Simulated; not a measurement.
## Ionisation potential and electron affinity of Te2Mo (layers cut from the bulk crystal)

Wanted: ionisation potential and electron affinity of Te2Mo (layers cut from the bulk crystal) from density functionals and G0W0.

Method: density functionals and G0W0, plane waves, PAW, Coulomb interaction cut off across the vacuum.

## 1. The starting structure

The cell holds 12 atoms: 8 Te and 4 Mo. Cell: a = 3.436 Å, b = 3.436 Å, c = 70.500 Å, α = 90.0°, β = 90.0°, γ = 120.0°. It derives from Te2Mo. Regions: layer 1, 3 atoms (2 Te and 1 Mo); layer 2, 3 atoms (2 Te and 1 Mo); layer 3, 3 atoms (2 Te and 1 Mo); layer 4, 3 atoms (2 Te and 1 Mo). Vacuum lies along c.

The structure was relaxed with PBEsol-D3(BJ). In the band run's own cell and settings the largest force is 0.12 eV/Å. The runs that relaxed it are not among those shown. Spin-orbit coupling is left out unless a step names it. The default PAW set here is soft_2. Its files were made with PBE. The Coulomb interaction is cut off across the vacuum.

## 2. PBEsol, 6×6×1 mesh

The cheap functional maps the bands first; the places of the edges decide which points the dearer methods must see.

This step: DFT, PBEsol, plane waves, PAW.

File input.yaml:

```yaml
crystal:
  lattice:
    - [3.4364759577, 0.0, 0.0]
    - [-1.7182379789, 2.9760754789, 0.0]
    - [0.0, 0.0, 70.5]
  atoms:
    - { symbol: Te, position: [0.3333333333, 0.6666666667, 0.3323886752] }
    - { symbol: Mo, position: [0.6666666667, 0.3333333333, 0.3581347587] }
    - { symbol: Te, position: [0.3333333333, 0.6666666667, 0.3839389242] }
    - { symbol: Te, position: [0.6666666667, 0.3333333333, 0.4270085572] }
    - { symbol: Mo, position: [0.3333333333, 0.6666666667, 0.4527494713] }
    - { symbol: Te, position: [0.6666666667, 0.3333333333, 0.4784922028] }
    - { symbol: Te, position: [0.3333333333, 0.6666666667, 0.5215077972] }
    - { symbol: Mo, position: [0.6666666667, 0.3333333333, 0.5472505287] }
    - { symbol: Te, position: [0.3333333333, 0.6666666667, 0.5729914428] }
    - { symbol: Te, position: [0.6666666667, 0.3333333333, 0.6160610758] }
    - { symbol: Mo, position: [0.3333333333, 0.6666666667, 0.6418652413] }
    - { symbol: Te, position: [0.6666666667, 0.3333333333, 0.6676113248] }
  periodic: [true, true, false]
kpoints:
  mp_grid: { grid: [6, 6, 1] }
  band_path:
    path:
      - [0, 0, 0]
      - [0.5, 0, 0]
      - [0.3333333333333, 0.3333333333333, 0]
      - [0, 0, 0]
    npoints: 6
hamiltonian:
  xc: pbesol
scf:
  occupations: { method: fermi_dirac, width: 0.02 }
  n_extra_bands: 8
output:
  eigenvalues: true
  forces: true
  stress: true
```

Started as:

```sh
$ dft run input.yaml --threads 32 --pin off --max-ram 129024MiB --backend cuda --events-out ev --progress --plain --runs-dir out --devices 1 --max-vram 157GiB  # rebuilt from the run's record
```

Numbers of over 12 decimals in the logs are rounded to 6 here.

Log:

```text
scf.n_extra_bands = 8 over 92 filled bands (N_el = 184.0): the run solves 100 bands
GPUs: using 1 of 1 available (devices: 1).
Engine: dft, aarch64-unknown-linux-gnu
Pseudopotentials: kind: paw
Pseudopotential: Te, paw, valence charge 16, recommended cutoff 420 eV (normal), Te.paw
Pseudopotential: Mo, paw, valence charge 14, recommended cutoff 420 eV (normal), Mo.paw
Functional definition: PBEsol
  exchange = pbesol_x
  correlation = pbesol_c
device memory: the entry about to start is reckoned to put 14.9 GiB on a device that reports 182.5 GiB free (of which the cap on the GPU budget leaves the run 157.0 GiB)
GPU FFT provider: cuFFT
GPU libraries: cuBLAS 13.8.1, cuFFT 12.4.0, cuSOLVER 12.3.2
GPU matrix products: emulated (plane waves: as basis.precision tells), large ones in fixed point in workspaces of 1.00 GiB
Crystal: 12 atoms, lattice volume = 721.018 Å³
Basis set: ecut = 420 eV, 13999 PW (Γ), exchange–correlation on 48×48×960 points (8 copies of the dense FFT grid, shifted against one another)
Bands: 100, of which v1, the nominal top of the filled ones, is band 92 counted from 1 (91 counted from 0)
Symmetry: 12 space group operations
Space group: P-3m1 (ITA 164), of the structure as read, at distance tolerance 9.0e-5 Å
k-points: 7 of 36
Non-local potential: Te, projectors of the file, l = 0: 2, l = 1: 2, l = 2: 2, l = 3: 2
Non-local potential: Mo, projectors of the file, l = 0: 3, l = 1: 2, l = 2: 2, l = 3: 1
PAW form: soft (Blöchl's): semilocal exchange-correlation on the pseudo side does not see the compensation charge
PAW frozen core: Te, regenerated for the run's functional, and the local potential with it (the file was generated under x = pbe(κ = 0.804, μ = 0.219515), c = pbe(β = 0.066725))
PAW frozen core: Mo, regenerated for the run's functional, and the local potential with it (the file was generated under x = pbe(κ = 0.804, μ = 0.219515), c = pbe(β = 0.066725))
PAW one-centre angular grid: Te, 590 points (default); XC on 64 Gauss nodes
PAW one-centre angular grid: Mo, 590 points (default); XC on 64 Gauss nodes
Initial density: superposition of atomic densities (neutral atoms: chi_scale 0, normalization atom), corrected by the library's trained network
Initial wavefunctions: pseudopotential atomic-orbital guess
GPU buffer pool allocated for 276480 grid points (all kernels)
GPU transforms: local potential and band sums: pruned to the plane-wave sphere, on 24×24×480
Functional: x = pbesol(κ = 0.804, μ = 0.123457), c = pbesol(β = 0.046)
SCF iter   1: F=—  HF=-74805.163005 eV  |F-HF|=—  |Δ(HF+E_count)|=         —  Δρ=3.88e-3  dr2=2.02e-1  ethr=1.77e-3  ⟨swp⟩=11.7  Hψ=4186  notcnv=0
preconditioner: auto → Resta (q_TF=auto, 2.173 Å⁻¹)  ε∞=4.4  [insulator: Δε(μ)=0.587 eV  Ē_g=6.388 eV  σ=0.020 eV  W_gap=1.00  n_scr=114 (ndim 8)  ℏωp=11.7 eV  f_vac=0.611  D(μ)=0.00/eV (n_scr^D=0)  ε∞_Penn≈4.4  vacuum switching on, ρ_ref=3.0e-3 e/Å³]
SCF iter   2: F=—  HF=-74805.158156 eV  |F-HF|=—  |Δ(HF+E_count)|=   4.85e-3  Δρ=2.39e-3  dr2=2.03e-1  ethr=1.10e-4  ⟨swp⟩=4.1  Hψ=1578  notcnv=0  defer=12
SCF iter   3: F=—  HF=-74805.146051 eV  |F-HF|=—  |Δ(HF+E_count)|=   1.21e-2  Δρ=1.46e-3  dr2=1.05e-2  ethr=1.10e-4  ⟨swp⟩=4.3  Hψ=1530  notcnv=0  defer=11
SCF iter   4: F=—  HF=-74805.149726 eV  |F-HF|=—  |Δ(HF+E_count)|=   3.67e-3  Δρ=7.11e-4  dr2=1.41e-2  ethr=5.71e-6  ⟨swp⟩=5.4  Hψ=1809  notcnv=0  defer=11
SCF iter   5: F=—  HF=-74805.148717 eV  |F-HF|=—  |Δ(HF+E_count)|=   1.01e-3  Δρ=1.75e-4  dr2=5.21e-4  ethr=5.71e-6  ⟨swp⟩=4.1  Hψ=1045  notcnv=0  defer=9
SCF iter   6: F=—  HF=-74805.148631 eV  |F-HF|=—  |Δ(HF+E_count)|=   8.61e-5  Δρ=1.20e-4  dr2=5.86e-4  ethr=2.83e-7  ⟨swp⟩=4.6  Hψ=1837  notcnv=0  defer=9
SCF iter   7: F=—  HF=-74805.148858 eV  |F-HF|=—  |Δ(HF+E_count)|=   2.27e-4  Δρ=4.85e-5  dr2=1.15e-4  ethr=2.83e-7  ⟨swp⟩=2.0  Hψ=869  notcnv=0  defer=9
SCF iter   8: F=—  HF=-74805.148567 eV  |F-HF|=—  |Δ(HF+E_count)|=   2.90e-4  Δρ=1.71e-5  dr2=4.41e-6  ethr=6.25e-8  ⟨swp⟩=3.0  Hψ=1007  notcnv=0  defer=9
SCF iter   9: F=—  HF=-74805.150076 eV  |F-HF|=—  |Δ(HF+E_count)|=   1.51e-3  Δρ=9.53e-6  dr2=1.29e-6  ethr=2.39e-9  ⟨swp⟩=3.0  Hψ=1512  notcnv=0  defer=9
SCF iter  10: F=—  HF=-74805.150076 eV  |F-HF|=—  |Δ(HF+E_count)|=   4.83e-9  Δρ=7.36e-6  dr2=1.38e-6  ethr=7.00e-10  ⟨swp⟩=3.0  Hψ=1595  notcnv=0  defer=9
SCF iter  11: F=—  HF=-74805.150076 eV  |F-HF|=—  |Δ(HF+E_count)|=   9.11e-8  Δρ=2.54e-6  dr2=2.45e-7  ethr=7.00e-10  ⟨swp⟩=3.0  Hψ=1118  notcnv=0  defer=9
SCF iter  12: F=-74805.150076 eV  HF=-74805.150076 eV  |F-HF|=2.57e-8  |Δ(HF+E_count)|=   1.27e-8  Δρ=9.03e-7  dr2=8.55e-9  ethr=5.43e-11  ⟨swp⟩=14.7  Hψ=3824  notcnv=0
SCF 1 converged in 12 iterations: F = -74805.150076 eV  dr2 = 8.55e-9
[...]
device memory: the entry about to start is reckoned to put 17.0 GiB on a device that reports 182.5 GiB free (of which the cap on the GPU budget leaves the run 157.0 GiB)
NSCF: frozen V_eff on 19 k-points
SCF converged after 12 iterations
Free energy (F): -74805.150076 eV
Harris-Foulkes:  -74805.150076 eV  (|F-HF|=2.57e-8)
Internal energy: -74805.150076 eV  (E = F + TS)
E sigma→0 (E₀):  -74805.150076 eV
Entropy (-TS):   -0.000000 eV (-0.000 meV/atom)
Fermi energy:    -4.269786 eV
--- Per-component energies (eV) ---
  E_band       = -5453.463075
  E_kinetic    = 3233.769191
  E_local      = -2657726.594657  (includes V_loc(G=0)·N_el)
  E_nonlocal   = -1877.743367
  E_hartree    = 1328153.316590
  E_xc         = -1726.664546
  E_vxc        = -1760.691144  (∫ρ·V_xc dr)
  E_paw        = -49257.794649  (= ΣΔE_a)
  E_vpaw       = -3628.772730  (= ΣTr[D̂ρ^β])
  E_aug_tail   = -0.001280  (compensation charges beyond the density's cutoff)
  E_ewald      = 1304392.726922
  E_core_change = 3.835719  (= ΣΔE_core)
  E_smearing   = -0.000000  (= −TS)
  E_closure    = 0.000000  (closes the sum)
  Σ components = -74805.150076   (vs F -74805.150076, Δ=0.00e0)
--- Forces (eV/Å), atoms counted from 1 ---
  atom   1  Te     0.00000000    -0.00000000    -0.11953292
  atom   2  Mo     0.00000000     0.00000000    -0.08569453
  atom   3  Te     0.00000000    -0.00000000    -0.04511108
  atom   4  Te     0.00000000     0.00000000     0.00769478
  atom   5  Mo     0.00000000    -0.00000000    -0.00492253
  atom   6  Te    -0.00000000     0.00000000    -0.01568583
  atom   7  Te     0.00000000    -0.00000000     0.01568583
  atom   8  Mo     0.00000000     0.00000000     0.00492253
  atom   9  Te     0.00000000    -0.00000000    -0.00769478
  atom  10  Te    -0.00000000     0.00000000     0.04511108
  atom  11  Mo    -0.00000000    -0.00000000     0.08569453
  atom  12  Te    -0.00000000     0.00000000     0.11953292
  max |Σ_I F_I| component: 4.16e-17 eV/Å
--- 2D stress c σ (N/m, compression-positive) ---
       10.043912       0.000000       0.000000
        0.000000      10.043912       0.000000
        0.000000       0.000000       0.000000
  P = ½ c Tr σ = 10.0439 N/m
--- Band table (eV; the first three rows and the last of 7) ---
[... rows of the band table ...]
```

Wall time 2 s (1 × NVIDIA GB200 with 32 threads of Arm Neoverse V2, shared host); peak memory 1.3 GiB; 7.1 s of CPU time.

This step gave:

```
filled bands                    : 92
gap                             : 0.5515 eV
valence top at                  : k = (0.083, 0.000, 0.000)
conduction bottom at            : k = (0.222, 0.222, 0.000)
least direct gap                : 0.9937 eV
cell height                     : 70.5 Å
thickness between outer atoms   : 23.63 Å
ionisation potential (top face) : 4.530 eV
electron affinity (top face)    : 3.978 eV
```

The gap is indirect, with the least direct gap 0.44 eV higher.

## 3. r2SCAN, 6×6×1 mesh

The meta-GGA depends on the orbitals through the kinetic-energy density, which usually opens the gap somewhat.

This step: DFT, r2SCAN, plane waves, PAW.

Changes to input.yaml since step 2:

```diff
@@ -23,11 +23,12 @@
     path:
-      - [0, 0, 0]
-      - [0.5, 0, 0]
-      - [0.3333333333333, 0.3333333333333, 0]
-      - [0, 0, 0]
-    npoints: 6
+      - [0.0, 0.0, 0.0]
+      - [0.5, 0.0, 0.0]
+      - [0.3333333333, 0.3333333333, 0.0]
+      - [0.0833333333, 0.0, 0.0]
+      - [0.2222222222, 0.2222222222, 0.0]
+    npoints: 1
 hamiltonian:
-  xc: pbesol
+  xc: r2scan
 scf:
-  occupations: { method: fermi_dirac, width: 0.02 }
+  occupations: { method: fixed }
   n_extra_bands: 8
```

Log:

```text
[...]
GPUs: using 1 of 1 available (devices: 1).
[...]
GPU FFT provider: cuFFT
GPU libraries: cuBLAS 13.8.1, cuFFT 12.4.0, cuSOLVER 12.3.2
[...]
Crystal: 12 atoms, lattice volume = 721.018 Å³
Basis set: ecut = 500 eV, 18401 PW (Γ), exchange–correlation on 108×108×2160 points (64 copies of the dense FFT grid, shifted against one another)
Bands: 100, of which v1, the nominal top of the filled ones, is band 92 counted from 1 (91 counted from 0)
[... 1 set-up line left out ...]
[...]
k-points: 7 of 36
[...]
GPU buffer pool allocated for 393660 grid points (all kernels)
GPU transforms: local potential: pruned to the plane-wave sphere, on 25×25×540; band sums: pruned to the plane-wave sphere, on 27×27×540
[...]
--- Forces (eV/Å), atoms counted from 1 ---
  atom   1  Te     0.00000000    -0.00000000    -0.28883246
  atom   2  Mo    -0.00000000     0.00000000    -0.09190713
  atom   3  Te     0.00000000    -0.00000000    -0.14115849
  atom   4  Te     0.00000000     0.00000000     0.10185798
  atom   5  Mo     0.00000000    -0.00000000    -0.00417196
  atom   6  Te    -0.00000000     0.00000000    -0.11124895
  atom   7  Te    -0.00000000    -0.00000000     0.11124895
  atom   8  Mo    -0.00000000     0.00000000     0.00417196
  atom   9  Te     0.00000000    -0.00000000    -0.10185798
  atom  10  Te    -0.00000000     0.00000000     0.14115849
  atom  11  Mo     0.00000000    -0.00000000     0.09190713
  atom  12  Te    -0.00000000     0.00000000     0.28883246
  max |Σ_I F_I| component: 2.31e-18 eV/Å
--- 2D stress c σ (N/m, compression-positive) ---
       22.069075       0.000000       0.000000
        0.000000      22.069075       0.000000
        0.000000       0.000000       0.000000
  P = ½ c Tr σ = 22.0691 N/m
--- Band table (eV; the first three rows and the last of 7) ---
[... rows of the band table ...]
[key lines of the parts left out:]
SCF converged after 11 iterations
Free energy (F): -75831.685516 eV
Fermi energy:    -4.646239 eV
```

Run time: 2.4 s. Hardware: 1 × NVIDIA GB200 with 32 threads; peak memory 2.2 GiB; 10 s of CPU time.

Numbers from this step:

```
gap                             : 0.7266 eV
valence top at                  : Γ
conduction bottom at            : k = (0.222, 0.222, 0.000)
least direct gap                : 1.125 eV
cell height                     : 70.5 Å
thickness between outer atoms   : 23.63 Å
ionisation potential (top face) : 4.646 eV
electron affinity (top face)    : 3.920 eV
```

The gap stands +0.18 eV against PBEsol.

## 4. HSE06, 6×6×1 mesh

HSE06 mixes in a quarter of exact exchange at short range. Exchange couples all pairs of k points, which makes a full band path dear, so levels are read on the mesh and at chosen points.

This step: DFT, HSE06, plane waves, PAW.

Changes to input.yaml since step 3:

```diff
@@ -30,3 +30,3 @@
 hamiltonian:
-  xc: r2scan
+  xc: hse06
 scf:
@@ -36,3 +36 @@
   eigenvalues: true
-  forces: true
-  stress: true
```

Log:

```text
[...]
GPUs: using 1 of 1 available (devices: 1).
[...]
davidson cushion auto → on  (no smearing: the cushion is to keep the highest requested band from converging to the state above it; pin scf.eigensolver.cushion to override)
[...]
Crystal: 12 atoms, lattice volume = 721.018 Å³
Basis set: ecut = 420 eV, 13999 PW (Γ)
Bands: 100, of which v1, the nominal top of the filled ones, is band 92 counted from 1 (91 counted from 0)
[...]
Free energy (F): -75709.809284 eV
Frozen-core exchange: fock
[...]
Internal energy: -75709.809284 eV  (E = F + TS)
E sigma→0 (E₀):  -75709.809284 eV
Fermi energy:    -4.800568 eV
[...]
--- Band table (eV; the first three rows and the last of 7) ---
[... rows of the band table ...]
  the weakly bound empty levels are not read free of the cell's end (exact_exchange)
```

Run time: 22 s. Hardware: 1 × NVIDIA GB200 with 32 threads; peak memory 5.4 GiB; 4.6 min of CPU time.

This step gave:

```yaml
gap: 0.9747 eV
valence_top_at: Γ
conduction_bottom_at: k = (0.222, 0.222, 0.000)
least_direct_gap: 1.407 eV
ionisation_potential_top_face: 4.800 eV
electron_affinity_top_face: 3.826 eV
```

The gap stands +0.42 eV against PBEsol.

## 5. G0W0@PBEsol, 759 bands, 9×9×1 mesh

Now the one-shot GW correction: screening in the RPA, then the self-energy of the levels asked for.

This step: G0W0 on PBEsol, plane waves, PAW.

Changes to input.yaml since step 4:

```diff
@@ -20,17 +20,12 @@
 kpoints:
-  mp_grid: { grid: [6, 6, 1] }
-  band_path:
-    path:
-      - [0.0, 0.0, 0.0]
-      - [0.5, 0.0, 0.0]
-      - [0.3333333333, 0.3333333333, 0.0]
-      - [0.0833333333, 0.0, 0.0]
-      - [0.2222222222, 0.2222222222, 0.0]
-    npoints: 1
+  mp_grid: { grid: [9, 9, 1] }
 hamiltonian:
-  xc: hse06
+  xc: pbesol
 scf:
   occupations: { method: fixed }
-  n_extra_bands: 8
-output:
-  eigenvalues: true
+gw:
+  n_empty_bands: 667
+  ecut_chi: 55
+  qp_bands: [v2, c2]
+  qp_kpoints: band_edges
+  screening: { model: contour_deformation }
```

Log:

```text
GPUs: using 1 of 1 available (devices: 1).
[...]
Crystal: 12 atoms, lattice volume = 721.018 Å³
Basis set: ecut = 420 eV, 13999 PW (Γ)
Bands: 111, of which v1, the nominal top of the filled ones, is band 92 counted from 1 (91 counted from 0)
[... 1 set-up line left out ...]
[...]
k-points: 12 of 81
[...]
3    94     -3.4051   -14.0582    -3.7213   -18.4695  0.7235    -2.6991    -2.7151  root
[...]
11    91     -4.8906   -17.9169     0.4326   -17.8611  0.7213    -4.5161    -4.5138  root
    11    92     -4.7657   -18.2502     0.3526   -18.3290  0.7238    -4.3368    -4.3343  root
    11    93     -3.7701   -12.8602    -3.2596   -16.7018  0.7501    -3.1808    -3.1882  root
    11    94     -3.5543   -15.4254    -3.6965   -19.8766  0.7188    -2.7823    -2.7997  root
[key lines of the parts left out:]
SCF converged after 13 iterations
Free energy (F): -74805.148246 eV
Fermi energy:    -4.579304 eV
```

Wall time 77 s (1 × NVIDIA GB200 with 32 threads); peak memory 5.4 GiB.

Numbers from this step:

```yaml
bands_summed: 759
plane_waves_in_the_screening_matrix: 649
g0w0_gap_on_the_mesh: 0.8739 eV
k_of_the_valence_top: 0, 0, 0
k_of_the_conduction_bottom: 0.2222, 0.2222, 0
starting_gap_on_the_mesh: 0.5980 eV
least_direct_g0w0_gap_on_the_computed_points: 1.146 eV
```

The gap on the mesh goes from 0.60 eV to 0.87 eV, a correction of +0.28 eV. Between the two edge states, bare exchange in place of the xc potential would open the gap by 4.08 eV, and correlation takes back 3.80 eV. The start differs from the 0.55 eV found before because this mesh misses an edge.

## 6. G0W0@PBEsol, 1729 bands, 9×9×1 mesh

Another rung: the empty bands reach about as high as the screening cutoff, so the two stay in balance.

Changes to input.yaml since step 5:

```diff
@@ -25,5 +25,6 @@
   occupations: { method: fixed }
+  convergence: { dr2_threshold: 1.0e-10 }
 gw:
-  n_empty_bands: 667
-  ecut_chi: 55
+  n_empty_bands: 1637
+  ecut_chi: 100.0
   qp_bands: [v2, c2]
```

Log:

```text
GPUs: using 1 of 1 available (devices: 1).
[...]
Crystal: 12 atoms, lattice volume = 721.018 Å³
Basis set: ecut = 420 eV, 13999 PW (Γ)
Bands: 111, of which v1, the nominal top of the filled ones, is band 92 counted from 1 (91 counted from 0)
[... 1 set-up line left out ...]
[...]
k-points: 12 of 81
[...]
1    94     -2.2024   -13.0414    -4.0290   -17.4073  0.7301    -1.8618    -1.8654  root
[...]
11    91     -4.8905   -17.9169     0.1751   -17.8611  0.7154    -4.7715    -4.7712  root
    11    92     -4.7656   -18.2502     0.0801   -18.3290  0.7177    -4.6070    -4.6066  root
    11    93     -3.7700   -12.8602    -3.4823   -16.7018  0.7459    -3.4082    -3.4107  root
    11    94     -3.5542   -15.4254    -3.9721   -19.8766  0.7116    -3.0690    -3.0752  root
[key lines of the parts left out:]
SCF converged after 16 iterations
Free energy (F): -74805.148246 eV
Fermi energy:    -4.579151 eV
```

Wall time 4.5 min (1 × NVIDIA GB200 with 32 threads); peak memory 13 GiB; 13 min of CPU time.

This step gave:

| Item | Value |
| --- | --- |
| bands summed | 1729 |
| plane waves in the screening matrix | 1621 |
| G0W0 gap on the mesh | 0.9488 eV |
| k of the valence top | 0, 0, 0 |
| k of the conduction bottom | 0.2222, 0.2222, 0 |
| starting gap on the mesh | 0.5980 eV |
| least direct G0W0 gap on the computed points | 1.196 eV |

Against the run with 9×9×1 mesh, 667 empty bands, screening to 55 eV, the gap moves by +0.07 eV.

## 7. Edges on one scale

Energies in eV below the vacuum level of the top face. Times are wall times on 1 × NVIDIA GB200 with 32 threads of Arm Neoverse V2, shared host, good to a factor of about two.

```tsv
level	mesh	ionisation potential	electron affinity	difference	time
PBEsol	6×6×1	4.53	3.98	0.55	2 s
r2SCAN	6×6×1	4.65	3.92	0.73	2.4 s
HSE06	6×6×1	4.80	3.83	0.97	22 s
G0W0@PBEsol, 759 bands	9×9×1	4.23	3.35	0.87	77 s
G0W0@PBEsol, 1729 bands	9×9×1	4.55	3.60	0.95	4.5 min
```

## 8. What came out

| Item | Value |
| --- | --- |
| PBEsol | IP 4.53 eV, EA 3.98 eV |
| r2SCAN | IP 4.65 eV, EA 3.92 eV |
| HSE06 | IP 4.80 eV, EA 3.83 eV |
| G0W0@PBEsol, 1729 bands (short of the band limit) | IP 4.55 eV, EA 3.60 eV |
| estimated G0W0 limit | IP 4.80 eV, EA 3.80 eV |
| known limits | not at the basis limit; coarse mesh for a sheet; no spin-orbit coupling |

**Reading.** From 759 to 1729 bands the ionisation potential grows by +0.32 eV while the gap changes by +0.07 eV. A line in one over the bands estimates limits of 4.80 eV and 3.80 eV. The 9×9×1 mesh misses a band edge: over a band path and the mesh of a run apart the PBEsol gap is 0.55 eV, so the G0W0 gap over the zone may lie about 0.05 eV below its value on the mesh. Absolute G0W0 levels, the valence edge above all, usually converge more slowly with bands than the gap, and all values hold for this one mesh. The mesh in the plane is coarse for a sheet; gap and any exciton binding can still move on denser ones. The many-body steps are scalar-relativistic: spin-orbit coupling is not in them.

[Paths, hosts, dates, memory and timing lines, banners, echoed tables and standing remarks are left out of the program output.]

[Logs are printed without paths, hosts, clocks, repeated set-up lines and the standing remarks that a program may print on its own settings, such as how far it seeks lower states.]

[Runs of the session that timed out or met a known fault of the program may be left out.]

[Cells called generated may have been cut or substituted from an entry of the Crystallography Open Database or the Materials Project.]

[Hosts, paths, dates, database ids (printed as entryN), source tags and the programs' standing remarks are cut or masked in the printed files.]
